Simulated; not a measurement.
# Si_C (site 1) in SiC (P6_3mc), charge −2, part 2 of 2

How does the lattice of SiC (P6_3mc) respond to Si_C (site 1) at charge −2, and which states lie at the filling edge? The model is a cell of 108 host atoms with 1 C taken out and 1 Si put in.

Plane-wave PAW DFT, r2SCAN; relaxation and single points of a defect supercell at fixed charge in a uniform background.

So far: Starting point; Relaxing the atoms, r2SCAN.

**3. Levels and charges at this geometry**

Level of this step: plane-wave PAW DFT, r2SCAN; single point of a charged defect supercell on the structure relaxed with r2SCAN; PAW set soft_1.

The relaxed structure is kept and the sampling changed to a 2×2×2 shifted mesh. This run also reports how far each state near the gap is spread.

The sampling is now a 2×2×2 shifted mesh.

Input file qm2.point/input.yaml:

```yaml
crystal:
  checkpoint: "../qm2.relax.run"
  host: checkpoint
total_charge: -2
basis:
  ecutwfc: 500
  xc_grid: 2
hamiltonian:
  xc: r2scan
  pseudopotentials: { kind: paw, paw: { folder: soft_1 } }
kpoints:
  mp_grid: { grid: [2, 2, 2], shift: [0.5, 0.5, 0.5] }
scf:
  occupations: { method: fermi_dirac, width: 0.01 }
  max_iter: 100
output:
  forces: true
  eigenvalues: true
  charged_corrections:
    epsilon: [7.09, 7.09, 7.35]
    static_epsilon: [10.43, 10.43, 10.95]
    defect_position: [0.555556, 0.444444, 0.541528]
  eigenstates: { localisation: true }
  populations: true
  band_densities: [{ bands: [v1, v1] }, { bands: [c1, c1] }]
  write_density: true
  write_potential: true
  volumetric_format: npy
checkpoint:
  read: "../qm2.relax.run"
  write: "../qm2.point.run"
  compress: false
  write_wavefunctions: false
  write_every: 100000
```

On the command line:

```bash
dft run input.yaml --threads 8 --pin off --max-ram 15073MiB --backend cpu --events-out ev --progress --plain --runs-dir out
```

Numbers of over 12 decimals in the logs are rounded to 6 here.

What it wrote:

```text
[...]
crystal.checkpoint: the structure is that of <dir>, a `relax` run, at its step 9: its result, under r2scan at a charge of -2 e; 108 atoms read, 0 with a starting moment; crystal.structure_sha256 for this input is
[...]
Crystal: 108 atoms, lattice volume = 1116.095 Å³
Basis set: ecut = 500 eV, 28399 PW (Γ), exchange–correlation on 144×144×240 points (8 copies of the dense FFT grid, shifted against one another)
Bands: 325, of which v1, the nominal top of the filled ones, is band 217 counted from 1 (216 counted from 0)
Symmetry: 1 space group operations
[...]
k-points: 4 of 8 (time reversal used)
[...]
Stability of the state it starts from, as read at its close in the unpolarized treatment: not read negative (Ritz values of 1 − χ₀K, real part plus size of imaginary part, from 1.0 to 2.8, by its mixing steps under no symmetry)
[...]
SCF iter  10: F=-48490.413479 eV  HF=-48490.413479 eV  |F-HF|=2.88e-8  |Δ(HF+E_count)|=   1.92e-8  Δρ=5.84e-7  dr2=3.30e-8  dr2_τ=2.24e-10  ethr=2.30e-11  ⟨swp⟩=14.5  Hψ=8308  notcnv=0
SCF 1 converged in 10 iterations: F = -48490.413479 eV  dr2 = 3.30e-8
[...]
SCF converged after 10 iterations
Free energy (F): -48490.413479 eV
[...]
Internal energy: -48490.399897 eV  (E = F + TS)
E sigma→0 (E₀):  -48490.406688 eV
Entropy (-TS):   -0.013582 eV (-0.126 meV/atom)
Fermi energy:    12.178305 eV
[...]
--- Forces (eV/Å), atoms counted from 1 ---
  atom   1  Si    -0.08176613     0.03601695     0.00811633
  atom   2  Si     0.04826118    -0.02189882    -0.03171769
  [... 8 atoms left out ...]
  atom  11  C     -0.11537534    -0.04001857    -0.06472887
  [... 35 atoms left out ...]
  atom  47  C     -0.00987960     0.08709332    -0.00545461
  [... 3 atoms left out ...]
  atom  51  Si    -0.01196817     0.01768827    -0.15916407
  [... 1 atom left out ...]
  atom  53  Si     0.17464364     0.05790135     0.08335423
  [... 5 atoms left out ...]
  atom  59  Si    -0.02844684     0.03124625    -0.02403998
  [... 11 atoms left out ...]
  atom  71  C     -0.07859602     0.02457655    -0.05184871
  [... 17 atoms left out ...]
  atom  89  Si     0.07631224    -0.04655481     0.03779942
  [... 5 atoms left out ...]
  atom  95  C     -0.04678891     0.04975475    -0.01113303
  [... 5 atoms left out ...]
  atom 101  Si     0.01845636    -0.14135183     0.10050188
  [... 5 atoms left out ...]
  atom 107  C     -0.02687991     0.10189067    -0.09199068
  [... 1 atom left out ...]
  max |Σ_I F_I| component: 4.71e-2 eV/Å
[...]
F Makov-Payne    = n/a  (the rows are of the electrons' constant alone; dft place-levels tells what screens the charge)
[...]
--- Band table (eV) ---
[...]
[... further k-points left out ...]
--- Löwdin populations: 108 sites ---
  site symbol       q [e]
     0     Si      2.9498
     1     Si      2.9467
  [... 8 atoms left out ...]
    10      C      4.9842
  [... 35 atoms left out ...]
    46      C      4.9837
  [... 3 atoms left out ...]
    50     Si      3.1958
  [... 1 atom left out ...]
    52     Si      3.1912
  [... 5 atoms left out ...]
    58     Si      4.2177
  [... 11 atoms left out ...]
    70      C      4.9837
  [... 17 atoms left out ...]
    88     Si      3.1977
  [... 5 atoms left out ...]
    94      C      4.9846
  [... 5 atoms left out ...]
   100     Si      3.1928
  [... 5 atoms left out ...]
   106      C      4.9840
  [... 1 atom left out ...]
  spilling = 0.010936 (of n_electrons = 434.000000)
--- Band densities, each state counted as filled ---
  window                                       electrons  max residual (eV)  cut levels
  bands: [v1, v1]                               2.000000             2.0e-9           0
  bands: [c1, c1]                               2.000000             5.0e-5           0
```

Wall time 2 min (8 threads of Arm Neoverse V1, shared host); peak memory 8.2 GiB; 15 min of CPU time.

In the SCF lines HF is the Harris–Foulkes energy and dr2 the Hartree energy of the density residual, in eV; the loop may stop once dr2 is under the threshold and the program's other checks hold. Hψ counts applications of the Hamiltonian.

Under r2SCAN at a 2×2×2 shifted mesh the largest force component on this structure is 0.29 eV/Å, so it isn't at rest in these settings.

From eigenstates.tsv, first k-point; energies on the run's zero. The participation number counts the atoms that a state is spread over, of 108; bands count from 0.

| spin | band | energy (eV) | occupation | participation | largest share on | share |
| --- | --- | --- | --- | --- | --- | --- |
| both | 211 | 8.943 | 2.00 | 67.6 | C72 | 0.03 |
| both | 212 | 9.061 | 2.00 | 73.3 | C31 | 0.03 |
| both | 213 | 9.277 | 2.00 | 21.4 | Si59 | 0.16 |
| both | 214 | 9.559 | 2.00 | 16.3 | Si59 | 0.18 |
| both | 215 | 9.725 | 2.00 | 12.9 | Si59 | 0.20 |
| both | 216 | 12.174 | 1.21 | 98.6 | Si51 | 0.02 |
| both | 217 | 12.298 | 0.00 | 99.7 | Si88 | 0.02 |
| both | 218 | 12.487 | 0.00 | 94.8 | Si76 | 0.02 |
| both | 219 | 12.599 | 0.00 | 94.9 | Si75 | 0.02 |
| both | 220 | 12.853 | 0.00 | 104.5 | Si59 | 0.01 |
| both | 221 | 13.325 | 0.00 | 98.8 | Si100 | 0.02 |

Valence electrons by atom (Löwdin), nearest atoms first, with the excess over far atoms of the same element, which can also hold differences between inequivalent host sites (the log counts sites from 0):

```
 atom  distance from the centre (Å)  electrons  excess
 Si59                          0.04      4.218   1.257
 Si89                          2.11      3.198   0.237
Si101                          2.13      3.193   0.232
 Si53                          2.15      3.191   0.230
 Si51                          2.19      3.196   0.235
  C95                          3.11      4.985  -0.007
 C107                          3.12      4.984  -0.007
  C47                          3.13      4.984  -0.007
```

Electrostatic potential energy in the ac plane at fractional y = 0.444, through the centre, with atoms of Si and C within 0.45 Å of it. With pseudopotentials it is smooth inside the atoms' cores, unlike the true potential.

Ten even steps from '0' (-27 eV) to '9' (13 eV), each cell a mean:
```
87789999877889999877899999
99999999999999999999999999
88899999988899999988899999
76789999876789999876799999
87789999887889999877899999
99999999999998888999999999
99987446899862114899975458
89861331589841531799722413
89972222699974336899841215
99997557999985457999986568
99983004899841532799961016
76774125888862224888873137
87789999888998889988899999
99999999999999999999999999
99987557899985457999975568
89861331689841422799722414
89961222799851214899831215
99997557999987568999986578
98983003898972005899960017
76785115876774126866762137
87789999877899999877899999
99999999999999999999999999
88899999988899999988999999
76789999876789999866799998
```
Columns run along a (9.2 Å; values clipped at the 3rd and 97th percentile), rows up along c (15.1 Å). Atoms in or near the plane, at fractional coordinates: Si at (0.22, 0.33), Si at (0.22, 0.67), C at (0.22, 0.21), C at (0.22, 0.54), Si at (0.55, 0.33), Si at (0.56, 0.69), C at (0.55, 0.21), Si at (0.55, 0.54), Si at (0.89, 0.33), Si at (0.89, 0.67), C at (0.89, 0.21), C at (0.89, 0.54).

Valence density in the ac plane at fractional y = 0.444, through the centre, with atoms of Si and C within 0.45 Å of it. It is the smooth field of the valence electrons, not physical close to the nuclei.

Ten even steps from '_' (0.0 e/Å³) to '@' (1.6 e/Å³), each cell a mean:
```
........__________......__________........__________
......____________......____________......__________
::----..________..----::..________..----::..______..
--====::..______..--==--..______..::====::..______..
........__________......__________........__________
......____________........________........__________
::::::::........::::::::::......::::::::::::........
::::::::::____..::::::::::..____::::::::::::..__..::
..__..............______..::----::..____............
______..--++++--..______..------::..______::==**==::
::....--##@@@@**::......::......::::......==@@@@@@++
::..::==**%%%%**--....::--::....::::::..::==##%%##++
....................................................
......______________________________________________
::::::............::::..............::::............
::::::::..____::::::::::::..__..::::::::::::..__..::
..__................__..............__..............
______..--++++--..______::==++++::..______::==++==::
......--##@@@@##--......==%%@@@@++::....::++@@@@%%==
::..::--**%%%%**--::..::==##%%%%++--....::++%%%%##==
....................................................
......____________......____________......__________
::----..________..----::..________::----::________..
--====::________..--==--..______..::====::..______..
```
Columns run along a (9.2 Å), rows up along c (15.1 Å). Atoms in or near the plane, at fractional coordinates: Si at (0.22, 0.33), Si at (0.22, 0.67), C at (0.22, 0.21), C at (0.22, 0.54), Si at (0.55, 0.33), Si at (0.56, 0.69), C at (0.55, 0.21), Si at (0.55, 0.54), Si at (0.89, 0.33), Si at (0.89, 0.67), C at (0.89, 0.21), C at (0.89, 0.54).

From the caveats of place-levels on the r2SCAN run of this state at a 2×2×2 shifted mesh, each cut to its opening words:

- charge −2: it parts from the run at its places by a charge that spreads by about 3.7 Å along one vector (1.4 Å or more is wide), by its potential at epsilon [7.09, 7.09, [...]
- charge −2: a band-filling correction moves a carrier to the host's band edge, which changes its energy by -0.861 eV
- charge −2: its alignment with the host at atomic sites is doubtful: the mean over the far sites moves by -0.1679 eV from their farther parts to their nearer, more than [...]
- charge −2: the host's ions (past the first shell or, of a walk that freed a part, those that it held) aren't shown at rest: they stand up to 0.097 Å off their sites, 1.45 [...]
- charge −2: its sublattices stand up to 0.0377 Å off the host's, which by the two runs' forces adds about +0.06 eV to its energy against the host's, and moves the band [...]

**4. Results**

```json
{"charge": "−2", "total moment": "none, the run has no spin polarisation", "energy gained in the first finished relaxation of this state as set up": "7.61 eV, from the randomly displaced start", "largest displacement from the ideal sites": "0.30 Å", "neighbours of Si59": "Si 2.14, Si 2.14, Si 2.14, Si 2.15, C 3.12, C 3.12, C 3.12, C 3.12, C 3.13, C 3.13, C 3.13, C 3.14, C 3.15, Si 3.18 Å", "move of Si59 off its site": "0.04 Å", "states at the filling edge": "filled in part"}
```

**Reading.** At charge −2 the cell relaxes by 7.61 eV from its start (a figure that depends in part on that start) in its first finished relaxation; after the last one (r2SCAN) atoms stand up to 0.30 Å from the ideal sites. place-levels (r2SCAN) holds charge −2 at 0 μB (lowest) and 2 μB (0.02 eV over the lowest), and puts (−1/−2) at 2.45 eV (with band filling) above the valence top, with a gap of 2.37 eV. The energy fell by 7.605 eV from the randomly displaced start; against the sites as typed, Si51 ends farthest off, by 0.30 Å, once the mean shift is taken out. Against a neutral run at the same places, place-levels reads the difference in charge as wide (3.72 Å where it is widest against the cell, wide from 1.39 Å); the carrier so read can be that of either run. Under r2SCAN at a 2×2×2 shifted mesh, some levels at the filling edge are filled in part, under a smearing of 0.01 eV. Under r2SCAN at a 2×2×2 shifted mesh, the place-levels run that reads this state adds a band-filling term of -0.86 eV, which it does where it finds carriers beyond a band edge of the host. Limits: r2SCAN makes the gap too small and tends to spread out bound carriers; force components of up to 0.29 eV/Å remain in a run at the final settings.

[Logs are printed without paths, hosts, clocks, repeated set-up lines and the standing remarks that a program may print on its own settings, such as how far it seeks lower states.]

[Hosts, paths, dates, database ids (printed as entryN), source tags and the programs' standing remarks are cut or masked in the printed files.]

[A defect's name tells the site on which it was built; relaxed atoms can leave that site.]

[For some hosts the program warned that the k-mesh of the response run may be too coarse for force constants and the static dielectric constant; such warnings are not shown here.]
